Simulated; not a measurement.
Records of electronic-structure calculations.

### SiNi: parallel and opposed starts

The structure is orthorhombic, space group Pnma (No. 62). The conventional cell has a = 5.173 Å, b = 3.338 Å, c = 5.605 Å, α = 90.00°, β = 90.00°, γ = 90.00°. Si has 6 Ni at 2.28 to 2.40 Å nearest. Ni has 6 Si at 2.28 to 2.40 Å nearest. Farther neighbours are not listed.

```xyz
8
Lattice="5.1731 0.0000 0.0000 0.0000 3.3381 0.0000 0.0000 0.0000 5.6049" Properties=species:S:1:pos:R:3 pbc="T T T"
Si    1.6620    2.5036    0.4624
Si    0.9245    0.8345    3.2649
Si    4.2486    2.5036    2.3400
Si    3.5111    0.8345    5.1425
Ni    0.0403    0.8345    1.0510
Ni    2.5463    2.5036    3.8535
Ni    2.6268    0.8345    1.7514
Ni    5.1328    2.5036    4.5539
```

```yaml
method: PBEsol; plane-wave spin-polarised DFT, collinear, default PAW files, self-consistent single point (and 1 further level or step)
program: unnamed code
settings_of_one_run: cutoff 420 eV, 10×14×8 k-mesh, Fermi-Dirac occupations, smearing width 0.15 eV, search for lower states off, start orbitals atoms, PAW set soft 2
cost: 2 runs, 2.8 min in all on 4 threads of Arm Neoverse V2, shared host (the runs of this entry)
notes: The program’s warnings: seeded moment not kept. Functional: PBEsol. The cell is a database entry; whether it is the phase that this substance takes at low temperature was not checked, so the results belong to this structure alone. The program’s own search for lower states was off in the run that this rests on.
lowest_state_found: non-magnetic
starts_that_kept_a_moment: 0 of 2
```

None of the 2 starts keeps a moment, so these runs find no magnetism at this level; orders in larger cells may still exist. The runs' energies spread over under 0.001 meV an atom.

[Logs and program files are shortened in this print: banners, set-up blocks, solver, clock and traceback lines can be left out without a mark of their own.]

[Logs are printed without paths, hosts, clocks, repeated set-up lines and the standing remarks that a program may print on its own settings, such as how far it seeks lower states.]

[Hosts, paths, dates, database ids (printed as entryN), source tags and the programs' standing remarks are cut or masked in the printed files.]

[Where a cell is said to come from a database of computed structures, the database is the Materials Project.]
